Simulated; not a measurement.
# Computing U for Fe in Fe2B

Linear response gives U from how a shell's filling answers a small shift of its potential. The runs below do this for Fe2B.

Main program and level: unnamed code; functionals named at each step; plane waves, collinear spin, no spin–orbit coupling.

The database entry behind the starting cell differs from later determinations by our own check (0.1 to 0.3 % short, probably kX units), so it need not match the best structure at ambient conditions.

### 1. The starting structure

Symmetry: I4/mcm, No. 140, tetragonal system. Conventional cell: a = 5.099 Å, b = 5.099 Å, c = 4.240 Å, α = 90.00°, β = 90.00°, γ = 90.00°. Fe has 4 B at 2.18 Å and 3 Fe at 2.41 to 2.43 Å nearest. Nearest to B lie 2 B at 2.12 Å and 8 Fe at 2.18 Å. Farther neighbours are not listed.

### 2. The magnetic state

The response depends on the magnetic state, so a state is chosen first.

2 starts were run under PBE; the lowest per atom is taken, and its run is shown. Energies are taken at zero occupation width. All starts end ferromagnetic.

Input file input.yaml:

```yaml
crystal:
  lattice:
    - [-2.5495, 2.5495, 2.12]
    - [2.5495, -2.5495, 2.12]
    - [2.5495, 2.5495, -2.12]
  atoms:
    - { symbol: Fe, position: [0.167, 0.667, 0.834], spin: 2.8 }
    - { symbol: Fe, position: [0.333, 0.167, 0.5], spin: 2.8 }
    - { symbol: Fe, position: [0.833, 0.333, 0.166], spin: 2.8 }
    - { symbol: Fe, position: [0.667, 0.833, 0.5], spin: 2.8 }
    - { symbol: B, position: [0.75, 0.75, 0.0] }
    - { symbol: B, position: [0.25, 0.25, 0.0] }
magnetization:
  spin_polarized: true
kpoints:
  mp_grid: { grid: [9, 9, 9] }
hamiltonian:
  xc: pbe
scf:
  occupations: { method: fermi_dirac, width: 0.09 }
output:
  eigenvalues: true
```

The run is started by

```bash
$ dft run input.yaml --threads 8 --pin off --max-ram 14336MiB --backend cpu --events-out ev --progress --plain --runs-dir out
```

Numbers of over 12 decimals in the logs are rounded to 6 here.

What it wrote:

```text
Engine: dft, x86_64-unknown-linux-gnu
Pseudopotentials: kind: paw
Pseudopotential: Fe, paw, valence charge 16, recommended cutoff 420 eV (normal), Fe.paw
Pseudopotential: B, paw, valence charge 3, recommended cutoff 420 eV (normal), B.paw
Functional definition: PBE
  parameter kappa = 0.804
  parameter beta = 0.066725
  exchange = pbe_x(kappa = kappa, mu = beta*pi^2/3)
  correlation = pbe_c(beta = beta)
Crystal: 6 atoms, lattice volume = 55.120 Å³
Basis set: ecut = 420 eV, 1039 PW (Γ)
Bands: 49, of which v1, the nominal top of the filled ones, is band 35 counted from 1 (34 counted from 0)
Symmetry: 16 space group operations
Space group: I4/mcm (ITA 140), of the structure as read, at distance tolerance 3.8e-5 Å
Magnetic group: BNS 140.541 (UNI 1201), of the structure as read, at distance tolerance 3.8e-5 Å
k-points: 75 of 729
Non-local potential: Fe, projectors of the file, l = 0: 3, l = 1: 2, l = 2: 3, l = 3: 1
Non-local potential: B, projectors of the file, l = 0: 2, l = 1: 2, l = 2: 1
PAW form: soft (Blöchl's): semilocal exchange-correlation on the pseudo side does not see the compensation charge
PAW one-centre angular grid: Fe, 590 points (default); XC on 64 Gauss nodes
PAW one-centre angular grid: B, 110 points (default); XC on 64 Gauss nodes
Initial density: superposition of atomic densities (chi_scale 0.1, normalization cell)
Starting moments: Σ|m| = 11.2 μB on 4 of 6 sites
Initial wavefunctions: pseudopotential atomic-orbital guess
Functional: x = pbe(κ = 0.804, μ = 0.219515), c = pbe(β = 0.066725)
[...]
SCF 1 converged in 13 iterations: F = -18235.688508 eV  dr2 = 7.24e-11
[...]
SCF converged after 13 iterations
Magnetization: 7.4915 μB (38.7457 up, 31.2543 down)
Absolute magnetization: 8.3835 μB (∫|ρ↑−ρ↓|, with the PAW one-centre terms)
Spin contamination: 0.1492 ħ² per cell (⟨S²⟩ above its minimum at these occupations)
Per-site moments (μB) at R_I (Å): [(1.922973, 0.897299), (1.922973, 0.897299), (1.922973, 0.897299), (1.922973, 0.897299), (-0.122267, 0.874500), (-0.122267, 0.874500)]
Free energy (F): -18235.688508 eV
Harris-Foulkes:  -18235.688508 eV  (|F-HF|=6.18e-11)
Internal energy: -18235.566798 eV  (E = F + TS)
E sigma→0 (E₀):  -18235.627653 eV
Entropy (-TS):   -0.121710 eV (-20.285 meV/atom)
Fermi energy:    18.353509 eV
--- Per-component energies (eV) ---
  E_band       = -814.406598
  E_kinetic    = 1503.087657
  E_local      = -8788.623917  (includes V_loc(G=0)·N_el)
  E_nonlocal   = 887.233768
  E_hartree    = 3730.947073
  E_xc         = -539.257754
  E_vxc        = -688.315142  (∫ρ·V_xc dr)
  E_paw        = -5615.953207  (= ΣΔE_a)
  E_vpaw       = -1189.687751  (= ΣTr[D̂ρ^β])
  E_aug_tail   = 0.003836  (compensation charges beyond the density's cutoff)
  E_ewald      = -9413.004252
  E_smearing   = -0.121710  (= −TS)
  E_closure    = -0.000000  (closes the sum)
  Σ components = -18235.688508   (vs F -18235.688508, Δ=0.00e0)
--- Band table (eV; the first three rows and the last of 150) ---
  k-point 0 ↑: bands = [... 31 lower, 16.5065, 16.5065, 16.7436, 17.3289, 17.3289, 17.7448, 18.7280, 19.8042, ... 10 higher]
  k-point 1 ↑: bands = [... 31 lower, 16.3615, 16.4556, 16.8736, 17.3203, 17.3931, 17.7513, 18.6596, 19.3115, ... 10 higher]
  k-point 2 ↑: bands = [... 31 lower, 16.3181, 16.3580, 17.0290, 17.2887, 17.5162, 17.7651, 18.5472, 18.6003, ... 10 higher]
  k-point 74 ↓: bands = [... 31 lower, 18.2883, 18.6464, 18.6869, 19.1911, 19.4323, 19.7068, 19.7611, 19.9600, ... 10 higher]
```

The job ended after 10 s (8 threads of Intel Xeon at 2.70GHz, shared host; peak memory 0.73 GiB).

```
           start  atoms    final state  energy (meV an atom)
   parallel ++++      6  ferromagnetic                   0.0
compensated ++−−      6  ferromagnetic                   0.0
```

Spin moment in the sphere by atom:

```
atom  spin moment in the sphere (μB)
 Fe1                            1.92
 Fe2                            1.92
 Fe3                            1.92
 Fe4                            1.92
  B5                           -0.12
  B6                           -0.12
```

Spin density of the compensated ++−− start:

Spin density in the ab plane of the conventional cell at fractional z = 0.000, with atoms of Fe within 0.2 Å of it.

Ten even steps from '_' (0.0 e/Å³) to '@' (4.2 e/Å³), each cell a mean:
```
________....________________
______::##**..______________
______::##++..________....__
________....________..**++..
____________________::##**..
______________________....__
____________________________
__::==::____________________
__==@@++____________________
__..==::________..--::______
________________==@@++______
________________::++::______
____________________________
```
Columns run along a (5.1 Å), rows up along b (5.1 Å), edges of the conventional cell, whose origin can differ from the input's. Atoms in or near the plane, at fractional coordinates: Fe at (0.67, 0.17), Fe at (0.17, 0.33), Fe at (0.33, 0.83), Fe at (0.83, 0.67).

### 3. PBE

A run without U, to see what the plain functional makes of this start.

Input file input.yaml:

```yaml
crystal:
  lattice:
    - [-2.5495, 2.5495, 2.12]
    - [2.5495, -2.5495, 2.12]
    - [2.5495, 2.5495, -2.12]
  atoms:
    - { symbol: Fe, position: [0.167, 0.667, 0.834], spin: 2.1 }
    - { symbol: Fe, position: [0.333, 0.167, 0.5], spin: 2.1 }
    - { symbol: Fe, position: [0.833, 0.333, 0.166], spin: 2.1 }
    - { symbol: Fe, position: [0.667, 0.833, 0.5], spin: 2.1 }
    - { symbol: B, position: [0.75, 0.75, 0.0] }
    - { symbol: B, position: [0.25, 0.25, 0.0] }
magnetization:
  spin_polarized: true
kpoints:
  mp_grid: { grid: [10, 10, 10] }
hamiltonian:
  xc: pbe
scf:
  occupations: { method: fermi_dirac, width: 0.1 }
output:
  eigenvalues: true
```

What it wrote:

```text
[...]
Crystal: 6 atoms, lattice volume = 55.120 Å³
Basis set: ecut = 420 eV, 1039 PW (Γ)
Bands: 48, of which v1, the nominal top of the filled ones, is band 35 counted from 1 (34 counted from 0)
Symmetry: 16 space group operations
[...]
k-points: 102 of 1000
[...]
Starting moments: Σ|m| = 8.4 μB on 4 of 6 sites
[...]
SCF iter   1: F=—  HF=-18237.658515 eV  |F-HF|=—  |Δ(HF+E_count)|=         —  Δρ=1.08e-1 (↑1.08e-1 ↓6.79e-2)  dr2=1.38e1  dr2_m=4.50e-1  M=6.296 μB ∫|m|=6.727 μB  β_m=0.30  ethr=3.10e-3  ⟨swp⟩=5.6  Hψ=30803  notcnv=0  defer=74
[...]
SCF iter  12: F=-18235.702784 eV  HF=-18235.702784 eV  |F-HF|=9.97e-9  |Δ(HF+E_count)|=   3.17e-8  Δρ=2.92e-6 (↑1.98e-6 ↓2.92e-6)  dr2=1.19e-8  dr2_m=1.58e-10  M=7.489 μB ∫|m|=8.376 μB  ethr=8.61e-11  ⟨swp⟩=6.5  Hψ=30200  notcnv=0
SCF 1 converged in 12 iterations: F = -18235.702784 eV  dr2 = 1.19e-8
[...]
SCF converged after 12 iterations
Magnetization: 7.4892 μB (38.7446 up, 31.2554 down)
Absolute magnetization: 8.3759 μB (∫|ρ↑−ρ↓|, with the PAW one-centre terms)
[...]
Per-site moments (μB) at R_I (Å): [(1.921619, 0.897299), (1.921619, 0.897299), (1.921619, 0.897299), (1.921619, 0.897299), (-0.121727, 0.874500), (-0.121727, 0.874500)]
Free energy (F): -18235.702784 eV
[...]
Internal energy: -18235.551106 eV  (E = F + TS)
E sigma→0 (E₀):  -18235.626945 eV
Entropy (-TS):   -0.151679 eV (-25.280 meV/atom)
Fermi energy:    18.352152 eV
[...]
--- Band table (eV; the first three rows and the last of 204) ---
  k-point 0 ↑: bands = [... 31 lower, 16.5072, 16.5072, 16.7450, 17.3290, 17.3290, 17.7445, 18.7278, 19.8033, ... 9 higher]
  k-point 1 ↑: bands = [... 31 lower, 16.3805, 16.4657, 16.8576, 17.3218, 17.3820, 17.7498, 18.6697, 19.3877, ... 9 higher]
  k-point 2 ↑: bands = [... 31 lower, 16.3514, 16.3565, 17.0029, 17.2993, 17.4924, 17.7621, 18.6011, 18.6854, ... 9 higher]
  k-point 101 ↓: bands = [... 31 lower, 18.3065, 18.5616, 18.5616, 19.1930, 19.6865, 19.6865, 19.7239, 20.0320, ... 9 higher]
```

It took 13 s on 8 threads; peak memory 0.82 GiB.

Read from the output:

- magnetization: 7.489 μB
- final state: ferromagnetic
- largest moment: 1.922 μB

### 4. PBE, one cell

The cheapest recipe shifts the site in the one cell.

Edit input.yaml of step 3 so:

```diff
@@ -15,5 +15,8 @@
 kpoints:
-  mp_grid: { grid: [10, 10, 10] }
+  mp_grid: { grid: [9, 9, 9] }
 hamiltonian:
   xc: pbe
+  hubbard:
+    sites: [{ species: Fe, l: d, u_eff: linear-response }]
+    projectors: ortho-atomic
 scf:
```

What it wrote:

```text
[...]
davidson cushion auto → off  (block headroom 8 ≥ Hubbard manifold empty extent 8; pin scf.eigensolver.cushion to override)
LR-U cycle 1: input U_eff = [0.000, 0.000, 0.000, 0.000] eV
Crystal: 6 atoms, lattice volume = 55.120 Å³
Basis set: ecut = 420 eV, 1039 PW (Γ)
Bands: 48, of which v1, the nominal top of the filled ones, is band 35 counted from 1 (34 counted from 0)
Symmetry: 16 space group operations
[...]
k-points: 75 of 729
[...]
Starting moments: Σ|m| = 8.4 μB on 4 of 6 sites
[...]
iter 1 solved again at ethr=7.50e-3 eV; its pass at ethr=1.00e-1 eV (dr2=5.25e0 eV) is discarded
[...]
SCF iter   7: F=—  HF=-18235.687638 eV  |F-HF|=—  |Δ(HF+E_count)|=   7.18e-3  Δρ=1.49e-3 (↑1.49e-3 ↓7.03e-4)  dr2=4.39e-4  dr2_m=5.60e-4  M=7.314 μB ∫|m|=8.168 μB  β_m=0.30  ethr=1.93e-6  ⟨swp⟩=2.7  Hψ=13513  notcnv=0  defer=3
[...]
spin-set hold released at iteration 7 (site moments contracting): the magnetisation degrees of freedom join the quasi-Newton model from the next iteration; the mixer history was flushed
SCF iter   8: F=—  HF=-18235.694311 eV  |F-HF|=—  |Δ(HF+E_count)|=   6.67e-3  Δρ=1.66e-3 (↑1.66e-3 ↓1.19e-3)  dr2=1.72e-4  dr2_m=9.97e-4  M=7.334 μB ∫|m|=8.192 μB  β_m=0.61  ethr=6.27e-7  ⟨swp⟩=3.3  Hψ=15459  notcnv=0  defer=1
[...]
SCF iter  17: F=-18235.702845 eV  HF=-18235.702845 eV  |F-HF|=3.64e-12  |Δ(HF+E_count)|=  3.64e-11  Δρ=6.58e-8 (↑3.66e-8 ↓6.58e-8)  dr2=3.60e-12  dr2_m=2.49e-13  M=7.475 μB ∫|m|=8.363 μB  ethr=1.38e-12 (applied; sched 1.00e-12)  ⟨swp⟩=2.0  Hψ=12784  notcnv=0
SCF 1 converged in 17 iterations: F = -18235.702845 eV  dr2 = 3.60e-12
[...]
Symmetry: 4 space group operations
k-points: 125 of 729 (time reversal used)
[...]
Starting moments: Σ|m| = 8.4 μB on 4 of 6 sites; this step starts from the density that it was given
[...]
SCF 2 converged in 14 iterations: F = -18235.616463 eV  dr2 = 4.41e-12
LR-U cycle 1: largest |computed − input| of the U and V asked for = 4.8110 eV
LR-U result after 1 cycle(s), on one cell, whose images are shifted too, at d_alpha = 0.0125 eV:
  orbit [0, 1, 2, 3]: n₀ = 6.9116, χ₀ = -1.0027 eV⁻¹, χ = -0.1725 eV⁻¹, U = 4.811 eV (written back: yes)
Signs of the perturbation — each orbit's converged response is one sign's alone; on orbit [0, 1, 2, 3], the minus sign is not solved: the plus sign's trace and free energy read its response alike
[...]
SCF 3 converged in 19 iterations: F = -18221.929534 eV  dr2 = 3.29e-8
[...]
k-points: 205 of 729
[...]
SCF 4 converged in 6 iterations: F = -18221.948739 eV  dr2 = 2.52e-8
[...]
SCF 5 converged in 2 iterations: F = -18221.948739 eV  dr2 = 1.74e-8
Symmetry: 2 space group operations
k-points: 365 of 729
[...]
SCF 6 converged in 4 iterations: F = -18221.948739 eV  dr2 = 2.03e-8
an SCF along what the orbitals of the run's state read of its open shells (or to have them read: on a GPU, or by another smearing), with 14 of the crystal's symmetry operations given up (365 k-points in place of 75), reached no lower state that the run goes on to. This is no proof of a minimum
SCF converged after 2 iterations
Stability not told: the lowest value that the SCF's own minimisation read on its close, 6.6e-2 (residual 2.7e-3), is positive but too near zero to vouch for directions that it does not look along: no lower mode is shown, and none is ruled out
Magnetization: 9.8594 μB (39.9297 up, 30.0703 down)
Absolute magnetization: 11.3557 μB (∫|ρ↑−ρ↓|, with the PAW one-centre terms)
[...]
Per-site moments (μB) at R_I (Å): [(2.550250, 0.897299), (2.550250, 0.897299), (2.550250, 0.897299), (2.550250, 0.897299), (-0.251325, 0.874500), (-0.251325, 0.874500)]
Free energy (F): -18221.948739 eV
[...]
Internal energy: -18221.902145 eV  (E = F + TS)
E sigma→0 (E₀):  -18221.925442 eV
Entropy (-TS):   -0.046594 eV (-7.766 meV/atom)
Fermi energy:    18.632698 eV
[...]
--- Band table (eV; the first three rows and the last of 410) ---
  k-point 0 ↑: bands = [... 31 lower, 14.4325, 14.5117, 14.7538, 15.3931, 15.4637, 15.4960, 17.1495, 19.0227, ... 9 higher]
  k-point 1 ↑: bands = [... 31 lower, 14.3439, 14.4961, 14.8778, 15.3871, 15.4389, 15.4956, 17.1648, 18.4320, ... 9 higher]
  k-point 2 ↑: bands = [... 31 lower, 14.2376, 14.5254, 15.0338, 15.3629, 15.3810, 15.5306, 17.2739, 17.3731, ... 9 higher]
  k-point 204 ↓: bands = [... 31 lower, 20.2191, 20.2593, 20.4708, 20.6706, 20.7729, 21.3932, 21.6419, 21.6978, ... 9 higher]
Occupation matrices written to <dir>
```

The job ended after 4.2 min (8 threads; peak memory 6.3 GiB).

Site by site:

```
           site  electrons  χ₀ (1/eV)  χ (1/eV)  U (eV)
Fe1 and 3 alike      6.912     -1.003   -0.1725    4.81
```

For Fe1 the on-site elements alone give 1/χ₀ − 1/χ = 4.80 eV, the inverses of the full matrices 4.45 eV, and the program reports 4.81 eV, after an interpolation towards a dense mesh that it makes on unshifted meshes and on single cells of several shells. The state, moments and gap printed next belong to the closing SCF at this U.

Read from the output:

| Property | Result |
| --- | --- |
| magnetization | 9.859 μB |
| final state | ferromagnetic |
| largest moment | 2.55 μB |

U on Fe is 4.81 eV. All images of the site are shifted together here, so the value is not converged.

### 5. PBE, q-mesh 2×2×2

A mesh of wavevectors stands for a supercell in which the shifted site is farther from its images.

Edit input.yaml of step 4 so:

```diff
@@ -15,3 +15,3 @@
 kpoints:
-  mp_grid: { grid: [9, 9, 9] }
+  mp_grid: { grid: [10, 10, 10] }
 hamiltonian:
@@ -21,2 +21,3 @@
     projectors: ortho-atomic
+    lr: { qmesh: [2, 2, 2] }
 scf:
```

What it wrote:

```text
[...]
LR-U cycle 1: input U_eff = [0.000, 0.000, 0.000, 0.000] eV
Crystal: 6 atoms, lattice volume = 55.120 Å³
Basis set: ecut = 420 eV, 1039 PW (Γ)
Bands: 48, of which v1, the nominal top of the filled ones, is band 35 counted from 1 (34 counted from 0)
Symmetry: 16 space group operations
[...]
k-points: 102 of 1000
[...]
Starting moments: Σ|m| = 8.4 μB on 4 of 6 sites
[...]
SCF iter  17: F=-18235.702784 eV  HF=-18235.702784 eV  |F-HF|=7.28e-12  |Δ(HF+E_count)|=  2.91e-11  Δρ=3.51e-8 (↑2.40e-8 ↓3.51e-8)  dr2=1.32e-12  dr2_m=1.38e-13  M=7.489 μB ∫|m|=8.376 μB  ethr=1.38e-12 (applied; sched 1.00e-12)  ⟨swp⟩=2.0  Hψ=17395  notcnv=0
SCF 1 converged in 17 iterations: F = -18235.702784 eV  dr2 = 1.32e-12
[...]
LR-U reference ψ shed before the perturbed-orbit SCFs — 0.16 GiB of wavefunction and exchange-operator storage released
NSCF: frozen V_eff on 102 k-points
[...]
DFPT response loops at q = (0, -0.5, 0) (fractional): preconditioner auto → Kerker (q_TF=auto, 2.839 Å⁻¹) (partly filled bands, converged f_vac=0.000); β = 1.00, the filter's whole step (`scf.mixing.beta` (0.30) is not read by the response loops under this deck's `scf.mixing.preconditioner`; to damp them name `kerker` or `kerker_dos`, under which they read `scf.mixing.beta`, and type it under 1.00, their step now; both keys bind the ground state too); Broyden in place of MSR1
[...]
LR-U cycle 1: largest |computed − input| of the U and V asked for = 5.1183 eV
LR-U result after 1 cycle(s), on the 2×2×2 q mesh at shift [0, 0, 0]:
[...]
q = [0.0000, 0.0000, 0.0000], weight 0.1250: sites [0] shifted on 171 pairs of k-points with 48 bands, 10 passes, the loops' stops and last bands leave some 2.9e-5 eV⁻¹ in χ
  q = [0.0000, 0.0000, -0.5000], weight 0.2500: sites [0, 1] shifted on 282 pairs of k-points with 48 bands, 20 passes, the loops' stops and last bands leave some 6.0e-5 eV⁻¹ in χ
[...]
SCF 2 converged in 21 iterations: F = -18221.255987 eV  dr2 = 6.00e-9
[...]
Symmetry: 4 space group operations
k-points: 282 of 1000
[...]
SCF 3 converged in 7 iterations: F = -18221.301582 eV  dr2 = 1.80e-9
[...]
SCF 4 converged in 2 iterations: F = -18221.301582 eV  dr2 = 4.18e-10
Symmetry: 2 space group operations
k-points: 504 of 1000
[...]
SCF 5 converged in 4 iterations: F = -18221.301582 eV  dr2 = 2.46e-8
[...]
SCF converged after 2 iterations
[...]
Magnetization: 9.8747 μB (39.9374 up, 30.0626 down)
Absolute magnetization: 11.3527 μB (∫|ρ↑−ρ↓|, with the PAW one-centre terms)
[...]
Per-site moments (μB) at R_I (Å): [(2.540716, 0.897299), (2.540716, 0.897299), (2.540716, 0.897299), (2.540716, 0.897299), (-0.258891, 0.874500), (-0.258891, 0.874500)]
Free energy (F): -18221.301582 eV
[...]
Internal energy: -18221.257387 eV  (E = F + TS)
E sigma→0 (E₀):  -18221.279484 eV
Entropy (-TS):   -0.044195 eV (-7.366 meV/atom)
Fermi energy:    18.620953 eV
[...]
--- Band table (eV; the first three rows and the last of 564) ---
  k-point 0 ↑: bands = [... 31 lower, 14.3786, 14.4658, 14.6841, 15.3131, 15.4091, 15.4488, 17.1178, 19.0122, ... 9 higher]
  k-point 1 ↑: bands = [... 31 lower, 14.3017, 14.4510, 14.7917, 15.3071, 15.3868, 15.4473, 17.1326, 18.5328, ... 9 higher]
  k-point 2 ↑: bands = [... 31 lower, 14.2109, 14.4648, 14.9370, 15.2908, 15.3290, 15.4724, 17.2278, 17.5597, ... 9 higher]
  k-point 281 ↓: bands = [... 31 lower, 19.8968, 20.4542, 20.4752, 20.5990, 21.2141, 21.3032, 21.4999, 21.7391, ... 9 higher]
Occupation matrices written to <dir>
```

Elapsed: 10 min, on 8 threads; peak memory 8.7 GiB.

The response of each shell:

```
           site  electrons  χ₀ (1/eV)  χ (1/eV)  U (eV)
Fe1 and 3 alike      6.911     -1.197   -0.1708    5.12
```

For Fe1 the on-site elements alone give 1/χ₀ − 1/χ = 5.02 eV, the inverses of the full matrices 5.05 eV, and the program reports 5.12 eV, after an interpolation towards a dense mesh that it makes on unshifted meshes and on single cells of several shells. The state, moments and gap printed next belong to the closing SCF at this U.

This step gave:

```yaml
magnetization: 9.875 μB
final_state: ferromagnetic
largest_moment: 2.541 μB
```

U on Fe is 5.12 eV here against 4.81 eV (+6 %) in the run that differs in the way the response is sampled and in its k-mesh (PBE, one cell), at 2.5 times its CPU time.

### 6. PBE, q-mesh 2×2×2

This input is changed on purpose, to see how the response run answers a poor choice.

Edit input.yaml of step 5 so:

```diff
@@ -15,3 +15,3 @@
 kpoints:
-  mp_grid: { grid: [10, 10, 10] }
+  mp_grid: { grid: [12, 12, 12] }
 hamiltonian:
@@ -22,4 +22,6 @@
     lr: { qmesh: [2, 2, 2] }
+    lr_supercell: 2
 scf:
   occupations: { method: fermi_dirac, width: 0.1 }
+  max_iter: 100
 output:
```

What it wrote:

```text
Error: hamiltonian.hubbard.lr.qmesh with hamiltonian.hubbard.lr_supercell — the two are ways to one end, a shift with its images far off; keep one of them
```

The job ended after 0.03 s (8 threads; peak memory 0.038 GiB).

The input was rejected at the start.

The program's message: “Error: hamiltonian.hubbard.lr.qmesh with hamiltonian.hubbard.lr_supercell — the two are ways to one end, a shift with its images far off; keep one of them”

The fault put into the input: a supercell beside a q mesh.

[end of part 1 of 2]

[Logs and program files are shortened in this print: banners, set-up blocks, solver, clock and traceback lines can be left out without a mark of their own.]

[Logs are printed without paths, hosts, clocks, repeated set-up lines and the standing remarks that a program may print on its own settings, such as how far it seeks lower states.]

[Hosts, paths, dates, database ids (printed as entryN), source tags and the programs' standing remarks are cut or masked in the printed files.]

[Where a cell is said to come from a database of computed structures, the database is the Materials Project.]
